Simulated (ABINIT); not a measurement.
# Converging GW for WO3 (Pm-3m) in ABINIT

Aim: raise bands and screening cutoff together for WO3 (Pm-3m) and follow gap and time.

Main program and level: ABINIT 10.8.3; PBEsol and many-body steps on it, plane waves.

## (1) Set-up

The structure is cubic, space group Pm-3m (No. 221). The conventional cell has a = 3.806 Å, b = 3.806 Å, c = 3.806 Å, α = 90.00°, β = 90.00°, γ = 90.00°. Nearest to W lie 6 O at 1.90 Å. Nearest to O lie 2 W at 1.90 Å. Farther neighbours and most contacts between anions are not listed.

The cell and positions are those that the Materials Project relaxed with its own functionals (PBE, PBE+U or r2SCAN), kept fixed. Spin-orbit coupling is left out unless a step names it.

## (2) Empty states on the mesh, 4×4×4 mesh, 1025 bands

This step: ABINIT 10.8.3; DFT, PBEsol, plane waves, norm-conserving pseudopotentials.

The sums over transitions need many empty states on a uniform mesh; this step solves for them.

run.abi

```
acell 3*1.0 Angstrom
rprim 
  3.806204750000 0.000000000000 0.000000000000
  0.000000000000 3.806204750000 0.000000000000
  0.000000000000 0.000000000000 3.806204750000
ntypat 2
znucl 74 8
natom 4
typat 1 2 2 2
xred 
  0.000000000000 0.000000000000 0.000000000000
  0.000000000000 0.000000000000 0.500000000000
  0.000000000000 0.500000000000 0.000000000000
  0.500000000000 0.000000000000 0.000000000000
pp_dirpath "pseudos"
pseudos "W.upf, O.upf"
ecut 36
ngkpt 4 4 4
nshiftk 1
shiftk 0 0 0
kptopt 1
chksymbreak 0
irdden 1
istwfk *1
nband 1025
prtvol 0
optdriver 6
gwr_task "HDIAGO"
paral_kgb 0
occopt 1
indata_prefix "in"
outdata_prefix "out"
tmpdata_prefix "tmp"
```

Started as:

```console
> OMP_NUM_THREADS=1 mpirun -n 4 abinit run.abi > log
```

Output:

```text
.Version 10.8.3 of ABINIT. v10.8.2 released Aug 2026.

 Symmetries : space group Pm -3 m (#221); Bravais cP (primitive cubic)
[... echo of the input left out ...]
== DATASET  1 ==================================================================
-   mpi_nproc: 4, omp_nthreads: 1 (-1 if OMP is not activated)

--- !DatasetInfo
iteration_state: {dtset: 1, }
dimensions: {natom: 4, nkpt: 10, mband: 1025, nsppol: 1, nspinor: 1, nspden: 1, mpw: 3887, }
cutoff_energies: {ecut:  36.0, pawecutdg:  -1.0, }
[...]
Indirect band gap semiconductor
 Fundamental gap:     0.585 (eV)
   VBM:     3.722 (eV) at k: [ 5.0000E-01,  5.0000E-01,  5.0000E-01]
   CBM:     4.307 (eV) at k: [ 0.0000E+00,  0.0000E+00,  0.0000E+00]
 Direct gap:         1.637 (eV) at k: [ 0.0000E+00,  0.0000E+00,  0.0000E+00]

== END DATASET(S) ==============================================================
================================================================================

 -outvars: echo values of variables after computation  --------
           etotal      0.0000000000E+00
            nband        1025
             nkpt          10
          spgroup         221
 [... the other variables as echoed above ...]

 Calculation completed.
```

Wall time 2.4 min (4 MPI ranks of Arm Neoverse V1, shared host); peak memory 3.6 GiB.

Numbers from this step:

| Property | Result |
| --- | --- |
| gap | 0.5854 eV |
| k of the valence top | 0.5, 0.5, 0.5 |
| k of the conduction bottom | 0, 0, 0 |
| least direct gap | 1.637 eV |
| k points computed | 10 |
| lowest point of the top converged band, above the valence top | 386.8551 eV |

On this mesh the gap is 0.585 eV.

The density comes from a self-consistent run that is not shown.

## (3) Screening, 4×4×4 mesh, 141 bands, screening to 125.2 eV

The RPA dielectric matrix is built and inverted for each q.

This step: RPA screening on PBEsol, plane waves, norm-conserving pseudopotentials.

run.abi, as its differences from that of step 2:

```diff
@@ -22,10 +22,11 @@
 chksymbreak 0
-irdden 1
 istwfk *1
-nband 1025
-prtvol 0
-optdriver 6
-gwr_task "HDIAGO"
-paral_kgb 0
 occopt 1
+irdwfk 1
+optdriver 3
+nband 141
+ecuteps 4.6
+inclvkb 2
+awtr 1
+symchi 1
 indata_prefix "in"
```

Output:

```text
.Version 10.8.3 of ABINIT. v10.8.2 released Aug 2026.

 Symmetries : space group Pm -3 m (#221); Bravais cP (primitive cubic)
[... echo of the input left out ...]
== DATASET  1 ==================================================================
-   mpi_nproc: 4, omp_nthreads: 1 (-1 if OMP is not activated)

--- !DatasetInfo
iteration_state: {dtset: 1, }
dimensions: {natom: 4, nkpt: 10, mband: 141, nsppol: 1, nspinor: 1, nspden: 1, mpw: 3887, }
cutoff_energies: {ecut:  36.0, pawecutdg:  -1.0, }
electrons: {nelect:   3.20000000E+01, charge:   0.00000000E+00, occopt:   1.00000000E+00, tsmear:   1.00000000E-02, }

 SCREENING: Calculation of the susceptibility and dielectric matrices

 Based on a program developped by R.W. Godby, V. Olevano, G. Onida, and L. Reining.
 Incorporated in ABINIT by V. Olevano, G.-M. Rignanese, and M. Torrent.
.Using double precision arithmetic ; gwpc =  8

[... cell and pseudopotentials left out ...]
--------------------------------------------------------------------------------

 ==== K-mesh for the wavefunctions ====
 Number of points in the irreducible wedge :    10
[... list of points left out ...]
 Together with 48 symmetry operations and time-reversal symmetry
 yields    64 points in the full Brillouin Zone.

 ==== Q-mesh for the screening function ====
 Number of points in the irreducible wedge :    10
[... list of points left out ...]
 Together with 48 symmetry operations and time-reversal symmetry
 yields    64 points in the full Brillouin Zone.

 setmesh: FFT mesh size selected  =    27x   27x   27
          total number of points  =        19683

 vcoul_init : cutoff-mode = AUXILIARY_FUNCTION
 q-points for optical limit:   1
     1)      0.000010    0.000020    0.000030

- screening: taking advantage of time-reversal symmetry
- Maximum band index for partially occupied states nbvw = 16
- Remaining bands to be divided among processors   nbcw = 125
- Number of bands treated by each node ~31

 Number of electrons calculated from density =   32.0000; Expected =   32.0000
 average of density, n =  0.085996
 r_s =    1.4054
 omega_plasma =   28.2875 [eV]

 calculating chi0 at frequencies [eV] :
  1    0.000000E+00    0.000000E+00
  2    0.000000E+00    2.828747E+01

--------------------------------------------------------------------------------
  q-point number  1        q = ( 0.000000, 0.000000, 0.000000) [r.l.u.]
--------------------------------------------------------------------------------
[... chi0 elements left out ...]
 For q-point:  0.000010 0.000020 0.000030
  dielectric constant =  15.7310
  dielectric constant without local fields =  16.4277

  Average fulfillment of the sum rule on Im[epsilon] for q-point    1 :     76.84  [%]
[... wings left out ...]
  q-point number  2        q = ( 0.250000, 0.000000, 0.000000) [r.l.u.]
--------------------------------------------------------------------------------
[... chi0 elements left out ...]
  Average fulfillment of the sum rule on Im[epsilon] for q-point    2 :     87.72  [%]

 [... 8 further q-points ...]
```

Wall time 65 s (4 MPI ranks); peak memory 1.1 GiB; 4.3 min of CPU time.

Numbers from this step:

```yaml
eps_infinity_with_local_fields_on_this_mesh_along_the_program_s_q_direction: 15.73
the_same_without_local_fields: 16.43
plasma_frequency: 28.29 eV
plane_waves_in_the_screening_matrix: 179
```

Local fields lower ε∞ by 4 %. On a Γ-centred mesh this coarse the value itself is usually too large, while a short band sum pulls it down.

## (4) 141 bands, 125.2 eV

The self-energy is evaluated for the states that the input lists, and the levels follow from it, in one-shot runs by the linearised quasiparticle equation.

This step: G0W0 on PBEsol, plane waves, norm-conserving pseudopotentials.

run.abi, as its differences from that of step 3:

```diff
@@ -25,8 +25,21 @@
 irdwfk 1
-optdriver 3
+optdriver 4
 nband 141
+gwcalctyp 0
+ecutsigx 36
+symsigma 1
+nkptgw 4
+kptgw 
+  0.5000000000 0.5000000000 0.5000000000
+  0.0000000000 0.0000000000 0.0000000000
+  0.5000000000 0.0000000000 0.0000000000
+  0.5000000000 0.5000000000 0.0000000000
+bdgw 
+  14 19
+  14 19
+  15 19
+  14 18
 ecuteps 4.6
-inclvkb 2
-awtr 1
-symchi 1
+irdscr 1
+ppmodel 1
 indata_prefix "in"
```

Output:

```text
.Version 10.8.3 of ABINIT. v10.8.2 released Aug 2026.

 Symmetries : space group Pm -3 m (#221); Bravais cP (primitive cubic)
[... echo of the input left out ...]
== DATASET  1 ==================================================================
-   mpi_nproc: 4, omp_nthreads: 1 (-1 if OMP is not activated)

--- !DatasetInfo
iteration_state: {dtset: 1, }
dimensions: {natom: 4, nkpt: 10, mband: 141, nsppol: 1, nspinor: 1, nspden: 1, mpw: 3887, }
cutoff_energies: {ecut:  36.0, pawecutdg:  -1.0, }
electrons: {nelect:   3.20000000E+01, charge:   0.00000000E+00, occopt:   1.00000000E+00, tsmear:   1.00000000E-02, }

 SIGMA: Calculation of the GW corrections

 Based on a program developped by R.W. Godby, V. Olevano, G. Onida, and L. Reining.
 Incorporated in ABINIT by V. Olevano, G.-M. Rignanese, and M. Torrent.
.Using double precision arithmetic ; gwpc =  8

[... cell and pseudopotentials left out ...]
--------------------------------------------------------------------------------

 ==== K-mesh for the wavefunctions ====
 Number of points in the irreducible wedge :    10
[... list of points left out ...]
 Together with 48 symmetry operations and time-reversal symmetry
 yields    64 points in the full Brillouin Zone.

 ==== Q-mesh for screening function ====
 Number of points in the irreducible wedge :    10
[... list of points left out ...]
 Together with 48 symmetry operations and time-reversal symmetry
 yields    64 points in the full Brillouin Zone.

 vcoul_init : cutoff-mode = AUXILIARY_FUNCTION
 q-points for optical limit:   1
     1)      0.000010    0.000020    0.000030
 setmesh: FFT mesh size selected  =    40x   40x   40
          total number of points  =        64000

 Number of electrons calculated from density =   32.0000; Expected =   32.0000
 average of density, n =  0.085996
 r_s =    1.4054
 omega_plasma =   28.2875 [eV]

 === KS Band Gaps ===
  >>>> For spin  1
   Minimum direct gap =   1.6371 [eV], located at k-point      :   0.0000  0.0000  0.0000
   Fundamental gap    =   0.5854 [eV], Top of valence bands at :   0.5000  0.5000  0.5000
                                       Bottom of conduction at :   0.0000  0.0000  0.0000
 SIGMA fundamental parameters:
 PLASMON POLE MODEL  1
 number of plane-waves for SigmaX                 3887
 number of plane-waves for SigmaC and W            179
 number of plane-waves for wavefunctions          3887
 number of bands                                   141
 number of independent spin polarizations            1
 number of spinorial components                      1
 number of k-points in IBZ                          10
 number of q-points in IBZ                          10
 number of symmetry operations                      48
 number of k-points in BZ                           64
 number of q-points in BZ                           64
 number of frequencies for dSigma/dE                 9
 frequency step for dSigma/dE [eV]                0.25
 number of omega for Sigma on real axis              0
 max omega for Sigma on real axis  [eV]           0.00
 zcut for avoiding poles [eV]                     0.10

 EPSILON^-1 parameters (SCR file):
 dimension of the eps^-1 matrix on file            179
 dimension of the eps^-1 matrix used               179
 number of plane-waves for wavefunctions          3887
 number of bands                                   141
 number of q-points in IBZ                          10
 number of frequencies                               2
 number of real frequencies                          1
 number of imag frequencies                          1

 matrix elements of self-energy operator (all in [eV])

 Perturbative Calculation

--- !SelfEnergy_ee
iteration_state: {dtset: 1, }
kpoint     : [   0.500,    0.500,    0.500, ]
spin       : 1
KS_gap     :    5.511
QP_gap     :    6.597
Delta_QP_KS:    1.086
data: !SigmaeeData |
     Band     E0 <VxcDFT>   SigX SigC(E0)      Z dSigC/dE  Sig(E)    E-E0       E
       14   3.722 -20.343 -25.363   5.058   0.747  -0.339 -20.314   0.028   3.750
       15   3.722 -20.343 -25.363   5.058   0.747  -0.339 -20.314   0.028   3.750
       16   3.722 -20.343 -25.363   5.058   0.747  -0.339 -20.314   0.028   3.750
       17   9.233 -19.301 -12.428  -5.399   0.756  -0.323 -18.187   1.115  10.347
       18   9.233 -19.301 -12.428  -5.399   0.756  -0.323 -18.187   1.115  10.347
       19   9.233 -19.301 -12.428  -5.399   0.756  -0.323 -18.187   1.115  10.347

--- !SelfEnergy_ee
iteration_state: {dtset: 1, }
kpoint     : [   0.000,    0.000,    0.000, ]
spin       : 1
KS_gap     :    1.637
QP_gap     :    2.502
Delta_QP_KS:    0.865
data: !SigmaeeData |
     Band     E0 <VxcDFT>   SigX SigC(E0)      Z dSigC/dE  Sig(E)    E-E0       E
[...]
--- !SelfEnergy_ee
iteration_state: {dtset: 1, }
kpoint     : [   0.500,    0.000,    0.000, ]
spin       : 1
KS_gap     :    1.716
QP_gap     :    2.593
Delta_QP_KS:    0.877
data: !SigmaeeData |
     Band     E0 <VxcDFT>   SigX SigC(E0)      Z dSigC/dE  Sig(E)    E-E0       E
[...]
--- !SelfEnergy_ee
iteration_state: {dtset: 1, }
kpoint     : [   0.500,    0.500,    0.000, ]
spin       : 1
KS_gap     :    4.131
QP_gap     :    5.159
Delta_QP_KS:    1.028
data: !SigmaeeData |
     Band     E0 <VxcDFT>   SigX SigC(E0)      Z dSigC/dE  Sig(E)    E-E0       E
[...]
16   3.711 -20.319 -25.343   5.059   0.747  -0.339 -20.293   0.026   3.737
       17   7.842 -19.361 -13.690  -4.300   0.768  -0.301 -18.307   1.054   8.896
       18   7.842 -19.361 -13.690  -4.300   0.768  -0.301 -18.307   1.054   8.896

== END DATASET(S) ==============================================================
================================================================================

 -outvars: echo values of variables after computation  --------
           etotal      0.0000000000E+00
            nband         141
             nkpt          10
          spgroup         221
 [... the other variables as echoed above ...]

 Calculation completed.
```

Wall time 23 s (4 MPI ranks); peak memory 0.96 GiB; 90 s of CPU time.

Numbers from this step:

```yaml
g0w0_gap_on_the_mesh: 1.355 eV
starting_gap_on_the_mesh: 0.5854 eV
k_of_the_valence_top: 0.5, 0.5, 0.5
k_of_the_conduction_bottom: 0, 0, 0
z_at_the_valence_top: 0.747
z_at_the_conduction_bottom: 0.804
least_direct_g0w0_gap_on_the_computed_points: 2.502 eV
```

The gap on the mesh goes from 0.59 eV to 1.36 eV, a correction of +0.77 eV.

## (5) Screening, 4×4×4 mesh, 214 bands, screening to 170.3 eV

This step: RPA screening on PBEsol, plane waves, norm-conserving pseudopotentials.

run.abi, as its differences from that of step 4:

```diff
@@ -25,21 +25,8 @@
 irdwfk 1
-optdriver 4
-nband 141
-gwcalctyp 0
-ecutsigx 36
-symsigma 1
-nkptgw 4
-kptgw 
-  0.5000000000 0.5000000000 0.5000000000
-  0.0000000000 0.0000000000 0.0000000000
-  0.5000000000 0.0000000000 0.0000000000
-  0.5000000000 0.5000000000 0.0000000000
-bdgw 
-  14 19
-  14 19
-  15 19
-  14 18
-ecuteps 4.6
-irdscr 1
-ppmodel 1
+optdriver 3
+nband 214
+ecuteps 6.26
+inclvkb 2
+awtr 1
+symchi 1
 indata_prefix "in"
```

Output:

```text
.Version 10.8.3 of ABINIT. v10.8.2 released Aug 2026.

 Symmetries : space group Pm -3 m (#221); Bravais cP (primitive cubic)
[... echo of the input left out ...]
== DATASET  1 ==================================================================
-   mpi_nproc: 4, omp_nthreads: 1 (-1 if OMP is not activated)

--- !DatasetInfo
iteration_state: {dtset: 1, }
dimensions: {natom: 4, nkpt: 10, mband: 214, nsppol: 1, nspinor: 1, nspden: 1, mpw: 3887, }
cutoff_energies: {ecut:  36.0, pawecutdg:  -1.0, }
electrons: {nelect:   3.20000000E+01, charge:   0.00000000E+00, occopt:   1.00000000E+00, tsmear:   1.00000000E-02, }

 SCREENING: Calculation of the susceptibility and dielectric matrices

 Based on a program developped by R.W. Godby, V. Olevano, G. Onida, and L. Reining.
 Incorporated in ABINIT by V. Olevano, G.-M. Rignanese, and M. Torrent.
.Using double precision arithmetic ; gwpc =  8

[... cell and pseudopotentials left out ...]
--------------------------------------------------------------------------------

 ==== K-mesh for the wavefunctions ====
 Number of points in the irreducible wedge :    10
[... list of points left out ...]
 Together with 48 symmetry operations and time-reversal symmetry
 yields    64 points in the full Brillouin Zone.

 ==== Q-mesh for the screening function ====
 Number of points in the irreducible wedge :    10
[... list of points left out ...]
 Together with 48 symmetry operations and time-reversal symmetry
 yields    64 points in the full Brillouin Zone.

 setmesh: FFT mesh size selected  =    27x   27x   27
          total number of points  =        19683

 vcoul_init : cutoff-mode = AUXILIARY_FUNCTION
 q-points for optical limit:   1
     1)      0.000010    0.000020    0.000030

- screening: taking advantage of time-reversal symmetry
- Maximum band index for partially occupied states nbvw = 16
- Remaining bands to be divided among processors   nbcw = 198
- Number of bands treated by each node ~49

 Number of electrons calculated from density =   32.0000; Expected =   32.0000
 average of density, n =  0.085996
 r_s =    1.4054
 omega_plasma =   28.2875 [eV]

 calculating chi0 at frequencies [eV] :
  1    0.000000E+00    0.000000E+00
  2    0.000000E+00    2.828747E+01

--------------------------------------------------------------------------------
  q-point number  1        q = ( 0.000000, 0.000000, 0.000000) [r.l.u.]
--------------------------------------------------------------------------------
[... chi0 elements left out ...]
 For q-point:  0.000010 0.000020 0.000030
  dielectric constant =  15.7260
  dielectric constant without local fields =  16.4299

  Average fulfillment of the sum rule on Im[epsilon] for q-point    1 :     85.41  [%]
[... wings left out ...]
  q-point number  2        q = ( 0.250000, 0.000000, 0.000000) [r.l.u.]
--------------------------------------------------------------------------------
[... chi0 elements left out ...]
  Average fulfillment of the sum rule on Im[epsilon] for q-point    2 :     92.97  [%]

 [... 8 further q-points ...]
```

Run time: 2 min. Hardware: 4 MPI ranks; peak memory 1.4 GiB; 8 min of CPU time.

Numbers from this step:

```
ε∞ with local fields, on this mesh, along the program's q direction : 15.73
the same without local fields                                       : 16.43
plasma frequency                                                    : 28.29 eV
plane waves in the screening matrix                                 : 257
```

(Part 1 of 2 ends here.)

[Paths, hosts, dates, memory and timing lines, banners, echoed tables and standing remarks are left out of the program output.]

[Logs are printed without paths, hosts, clocks, repeated set-up lines and the standing remarks that a program may print on its own settings, such as how far it seeks lower states.]

[Runs of the session that timed out or met a known fault of the program may be left out.]

[Hosts, paths, dates, database ids (printed as entryN), source tags and the programs' standing remarks are cut or masked in the printed files.]

[G0W0 gaps are taken among the corrected bands and points alone; a level outside them can change the order at an edge.]

[Where the unnamed code stands beside ABINIT at settings called matched, ABINIT's density can come from a denser mesh and the files from another edition; pairs whose starting gaps differed by over 0.03 eV were left out, so agreement reads better than it is.]
